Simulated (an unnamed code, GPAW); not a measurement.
**Energy-loss spectra of Te2Pt at finite momentum**

What would EELS show for Te2Pt at finite q? The cell is first relaxed with the unnamed code.

Calculated with GPAW 26.7.0; DFT, RPBE, plane-wave PAW (GPAW data sets), scalar-relativistic, RPA, finite momentum transfer.

### 1. The starting structure

The cell holds 3 atoms: 1 Pt and 2 Te. Its edges and angles: a = 4.010 Å, b = 4.010 Å, c = 29.001 Å, α = 90.0°, β = 90.0°, γ = 120.0°. It derives from Te2Pt. One layer cut from layered Te2Pt. Vacuum lies along c. The height across the vacuum is the one that the program set for its solve, not the one typed.

### 2. Relaxation

Spectra hang on bond lengths, so the cell is first brought to its minimum.

This step: DFT, RPBE, plane-wave PAW, default files, scalar-relativistic, relaxation (unnamed code).

Input file input.yaml:

```yaml
crystal:
  lattice:
    - [4.0100000005, 0.0, 0.0]
    - [-2.0050000002, 3.4727618696, 0.0]
    - [0.0, 0.0, 18.6005]
  atoms:
    - { symbol: Pt, position: [0.3333333333, 0.6666666667, 0.5] }
    - { symbol: Te, position: [0.0, 0.0, 0.56990403] }
    - { symbol: Te, position: [0.6666666667, 0.3333333333, 0.43009597] }
  periodic: [true, true, false]
kpoints:
  mp_grid: { grid: [7, 7, 1] }
scf:
  occupations: { method: fermi_dirac, width: 0.05 }
hamiltonian:
  xc: rpbe
output:
  forces: true
  stress: true
relax:
  f_tol: 0.02
  max_steps: 50
  cell: {}
```

The run is started by

```bash
$ dft run input.yaml --threads 1 --pin off --max-ram 4096MiB --backend cpu --events-out ev --progress --plain --runs-dir out
```

Numbers of over 12 decimals in the logs are rounded to 6 here.

The program printed:

```text
[...]
F+E_penalty+E_count = -26515.66244195 eV   max|allowed force component| = 1.188e-2 eV/Å   (the final SCF, on the basis selected at the relaxed cell)
  cell:  # Å, volume = 413.4426 Å³
    - [4.057288, -2.9208064055475445e-11, 0]
    - [-2.028644, 3.513714, 0]
    - [0, 0, 29.00099964006]
  atoms:
    - { symbol: Pt, position: [0.333333, 0.666667, 0.320687] }
    - { symbol: Te, position: [1.90212235930881e-18, 1.774704321785349e-18, 0.368599] }
    - { symbol: Te, position: [0.666667, 0.333333, 0.272775] }
[key lines of the parts left out:]
SCF converged after 8 iterations
Free energy (F): -26515.662442 eV
Fermi energy:    -4.303571 eV
P = ½ c Tr σ = 0.0291 N/m
```

Elapsed: 30 s, on 1 thread of Arm Neoverse V1, shared host; peak memory 0.56 GiB.

With the open boundary the program solves in a cell lengthened to 29.0 Å along the normal; volumes below are of that cell.

The steps of the relaxation:

```csv
step,energy less that of the first step (eV),largest force component (eV/Å),volume (Å³)
1,0.0000,1.3004,403.86
2,-0.0652,0.8717,410.11
3,-0.1518,0.1167,413.04
4,-0.1531,0.0121,413.44
5*,-0.1536,0.0119,413.44
```

Relaxation steps marked * repeat the geometry before them on a plane-wave basis chosen anew for their cell, so energy and pressure can jump there.

Forces are held to the 12 operations that the run works with; a distortion that breaks them can't arise in this run.

```csv
cell as run,before,after,change
a (Å),4.010,4.057,+1.2 %
b (Å),4.010,4.057,+1.2 %
```

The atoms that moved most (Å, along periodic axes as changes of fractional coordinates times the final cell, across vacuum about the mean position):

```csv
atom,dx,dy,dz,length
Te2,0.000,0.000,0.089,0.089
Te3,0.000,0.000,-0.089,0.089
```

Final coordinates:

```
Pt Te
1.0
     4.05729    0.00000    0.00000
    -2.02864    3.51371    0.00000
     0.00000    0.00000   29.00100
Pt Te
1 2
Direct
  0.33333 0.66667 0.32069
  0.00000 0.00000 0.36860
  0.66667 0.33333 0.27278
```

The relaxation ends with a largest force component of 0.012 eV/Å.

### 3. Ground state

The self-consistent density comes first; it also tells whether there is a gap, which decides the occupations and the need for a Drude term.

This step: DFT, RPBE, plane-wave PAW (GPAW data sets), scalar-relativistic, ground state (GPAW 26.7.0).

The cell differs from the one that the last finished run ended in (c 29.001 → 18.601 Å).

Input file gs.py:

```python
from ase import Atoms
from ase.dft.bandgap import bandgap
from gpaw import GPAW, PW, FermiDirac

atoms = Atoms(['Pt', 'Te', 'Te'],
              cell=[[4.057287572582, 0.000000000000, 0.000000000000],
                    [-2.028643786291, 3.513714108315, 0.000000000000],
                    [0.000000000000, 0.000000000000, 18.600500000000]],
              scaled_positions=[[0.333333333333, 0.666666666667, 0.500000000000],
                                [0.000000000000, 0.000000000000, 0.574702136300],
                                [0.666666666667, 0.333333333333, 0.425297863700]],
              pbc=[True, True, False])
atoms.calc = GPAW(mode=PW(400), xc='RPBE', kpts={'size': (6, 6, 1), 'gamma': True},
                  occupations=FermiDirac(0.05), maxiter=150, txt='gs.txt')
print('energy (eV)', atoms.get_potential_energy())
print('Fermi level (eV)', atoms.calc.get_fermi_level())
print('valence electrons', atoms.calc.get_number_of_electrons())
print('gap (eV)', bandgap(atoms.calc, output=None)[0])
print('direct gap (eV)', bandgap(atoms.calc, direct=True, output=None)[0])
atoms.calc.write('gs.gpw')
```

The run is started by

```bash
$ OMP_NUM_THREADS=1 python gs.py
```

The program printed:

```text
__  _  _
 | _ |_)|_||  |
 |__||  | ||/\| - 26.7.0

Versions:
  Python: 3.12.14
  ASE:    3.29.0
  Numpy:  2.5.5
  Scipy:  1.18.1
  Libxc:  7.0.0

Input parameters:
  mode=PW(ecut=400.0),
  kpts=MonkhorstPack(size=(6, 6, 1), gamma=True),
  maxiter=150,
  occupations=Occupations(name='fermi-dirac', width=0.05, fixmagmom=False),
  xc=XC(name='RPBE')

Diagonalizing LCAO Hamiltonian
Converting LCAO to pw mode

       TePt

[...]
|         18 |         3.485 |     0.000 |
|         19 |         3.676 |     0.000 |

Gap: 1.001 eV
Transition (v -> c):
  (s=0, k=0, n=13, [0.00, 0.00, 0.00]) -> (s=0, k=1, n=14, [0.17, 0.00, 0.00])
Direct/indirect transitions are different
Direct gap: 1.191 eV
Transition at: (s=0, k=1, n=13, [0.17, 0.00, 0.00])
vacuum-level: 3.586  # V

--- standard output ---
energy (eV) -12.673689
Fermi level (eV) -0.707168
valence electrons 28.0
gap (eV) 1.001225
direct gap (eV) 1.191467
[key lines of the parts left out:]
Converged in 15 steps
Free energy:     -12.673695
dipole moment: (-7.734228, -15.466964, -0.000520)  # |e|*Ang
```

Numbers from this step:

- energy: -12.67 eV
- Fermi energy: -0.7072 eV
- gap on the k-mesh: 1.001 eV
- direct gap on the mesh: 1.191 eV
- electrons: 28

There is a gap, 1.00 eV on this mesh (points off the mesh can give less).

### 4. Bands for the response

At the fixed density, many empty bands are solved on the mesh of the response, since the spectrum sums over them.

This step: DFT, RPBE, plane-wave PAW (GPAW data sets), scalar-relativistic, bands at fixed density (GPAW 26.7.0).

Input file nscf.py:

```python
from ase.dft.bandgap import bandgap
from gpaw import GPAW, FermiDirac

calc = GPAW('gs.gpw').fixed_density(kpts={'size': (18, 18, 1), 'gamma': True}, nbands=62, convergence={'bands': 56},
                                    occupations=FermiDirac(0.001), txt='nscf.txt')
print('gap (eV)', bandgap(calc, output=None)[0])
print('direct gap (eV)', bandgap(calc, direct=True, output=None)[0])
print('top band over the Fermi level (eV)', min(calc.get_eigenvalues(kpt=k)[55] for k in range(len(calc.get_ibz_k_points()))) - calc.get_fermi_level())
calc.write('full.gpw', mode='all')
```

The run is started by

```bash
$ OMP_NUM_THREADS=1 python nscf.py
```

The program printed:

```text
Diagonalizing LCAO Hamiltonian
Converting LCAO to pw mode
convergence criteria:
- Maximum integral of absolute [eigenst]ate change: 4e-08 eV^2 / valence electron
maximum number of iterations: 150

SCF iterations
|iter     |      energy | eigst |  dens |
|iter:   1||             | +3.47 |       |
|iter:   2||             | +2.09 |       |
|iter:   3||             | +1.11 |       |
[...]
|iter:  13||             | -6.75 |       |
|iter:  14||             | -7.17 |       |
|iter:  15||             | -7.55c|       |
SCF steps: 15
  __  _  _
 | _ |_)|_||  |
 |__||  | ||/\| - 26.7.0

Versions:
  Python: 3.12.14
  ASE:    3.29.0
  Numpy:  2.5.5
  Scipy:  1.18.1
  Libxc:  7.0.0

Input parameters:
  mode=PW(ecut=400.0),
  convergence={'bands': 56},
  gpts=array([20, 20, 90]),
  kpts=MonkhorstPack(size=(18, 18, 1), gamma=True),
  maxiter=150,
  nbands=62,
  occupations=Occupations(name='fermi-dirac', width=0.001, fixmagmom=False),
  parallel={},
  xc=XC(name='RPBE')

--- standard output ---
gap (eV) 0.774027
direct gap (eV) 1.002761
top band over the Fermi level (eV) 16.992124
```

Read-outs, printed or worked out from the files:

```
gap on the k-mesh      : 0.7740 eV
direct gap on the mesh : 1.003 eV
```

### 5. Loss at finite momentum

At finite momentum transfer the loss function −Im 1/ε shows plasmons and single-particle transitions.

This step: DFT, RPBE, plane-wave PAW (GPAW data sets), scalar-relativistic, RPA, finite momentum transfer (GPAW 26.7.0).

Input file eels.py:

```python
import numpy as np
from gpaw.response.df import DielectricFunction

df = DielectricFunction('full.gpw', frequencies={'type': 'nonlinear', 'domega0': 0.03, 'omega2': 8},
                        ecut=50,
                        eta=0.1,
                        nbands=56,
                        truncation='2D',
                        txt='df.txt')
for i, q_c in enumerate([[0.0000000000, 0.0555555556, 0.0000000000], [0.0000000000, 0.1666666667, 0.0000000000], [0.0000000000, 0.3333333333, 0.0000000000], [0.0000000000, 0.5000000000, 0.0000000000], [0.0000000000, 0.7777777778, 0.0000000000], [0.0000000000, 1.0000000000, 0.0000000000]]):
    df.get_eels_spectrum(xc='RPA', q_c=np.array(q_c), filename=f'eels_{i}.csv')
```

The run is started by

```bash
$ OMP_NUM_THREADS=1 python eels.py
```

The program printed:

```text
Using integrator: PointIntegrator
NonLinearFrequencyDescriptor(from 0.000 to 72.254 eV, 509 points)
Nonperiodic BCs:  [False False  True]
Using integrator: PointIntegrator
NonLinearFrequencyDescriptor(from 0.000 to 72.254 eV, 509 points)
Nonperiodic BCs:  [False False  True]

Calculating chi0 body with:
    Ground state adapter containing:
    Number of spins: 1
    Number of kpoints: 324
    Number of irreducible kpoints: 37
    Number of completely occupied states: 14
    Number of partially occupied states: 14

    Linear response parametrization:
    q_c: [0.0, 0.0555555556, 0.0]
    Number of frequency points: 509
    Planewave cutoff: 50.0
    Number of bands: 56
    Number of planewaves: 218
    Broadening (eta): 0.1

Integrating chi0 body.

Symmetries of q_c:
    Direct symmetries (Uq -> q): 2
    Indirect symmetries (TUq -> q): 0
In total 2 allowed symmetries.

171 groups of equivalent kpoints. 47.222222% reduction.

Integral kind: spectral function
```

This step gave:

```
centre of weight of the strongest loss peak in the window : 7.090 eV
```

The loss function −Im 1/ε(q,E) has structure finer than the step of the table below, so its rows give means over 1 eV, whole bins alone (the curve runs from 0 to 17.0 eV). Peaks (eV: height): q = 0.10 Å⁻¹ 3.7: 0.854, 7.2: 1.91, 11.2: 1.20; q = 0.30 Å⁻¹ 14.8: 0.793; q = 0.60 Å⁻¹ 6.8: 0.238; q = 1.39 Å⁻¹ 7.4: 0.101.

The momentum lies along (0.00, 1.00, 0.00); shown as far as the bands summed reach, 17 eV; for a sheet the height is as the program scales it. The loss function −Im 1/ε(q,E) by energy loss; means over each step:

```csv
energy loss (eV),q = 0.10 Å⁻¹,q = 0.30 Å⁻¹,q = 0.60 Å⁻¹,q = 0.89 Å⁻¹,q = 1.39 Å⁻¹
1,0.0669,0.0177,0.00638,0.00394,0.00170
2,0.266,0.0562,0.0353,0.0253,0.0100
3,0.459,0.122,0.0670,0.0477,0.0271
4,0.625,0.193,0.0923,0.0537,0.0260
5,0.457,0.187,0.0950,0.0618,0.0426
6,0.829,0.242,0.158,0.100,0.0605
7,1.75,0.380,0.198,0.137,0.0828
8,1.07,0.420,0.158,0.118,0.0701
9,0.927,0.434,0.212,0.119,0.0791
10,0.973,0.445,0.224,0.143,0.0885
11,1.12,0.521,0.232,0.157,0.0903
12,1.01,0.620,0.278,0.158,0.114
13,0.806,0.597,0.306,0.180,0.130
14,0.786,0.661,0.337,0.205,0.153
15,0.646,0.740,0.407,0.234,0.159
16,0.538,0.718,0.455,0.283,0.172
```

### 6. Outcome

```
centre of weight of the strongest loss peak in the window (loss at finite momentum, q = 0.10 per Å) : 7.09 eV
```

**Reading.** At q = 0.10 Å⁻¹ the loss function has distinct maxima near 7.2 eV, 9.3 eV, 11.1 eV and 13.7 eV. Heights and fine structure depend on the k-mesh and the broadening typed. Spin-orbit coupling is left out although heavy atoms are present. The window ends at 17 eV, and stronger loss can lie above it. Excitons are missing, and the RPBE gap sets the onset of loss too low as a rule.

[Machine, clock and banner lines and Python warnings are left out of the logs.]

[Logs are printed without paths, hosts, clocks, repeated set-up lines and the standing remarks that a program may print on its own settings, such as how far it seeks lower states.]

[Hosts, paths, dates, database ids (printed as entryN), source tags and the programs' standing remarks are cut or masked in the printed files.]
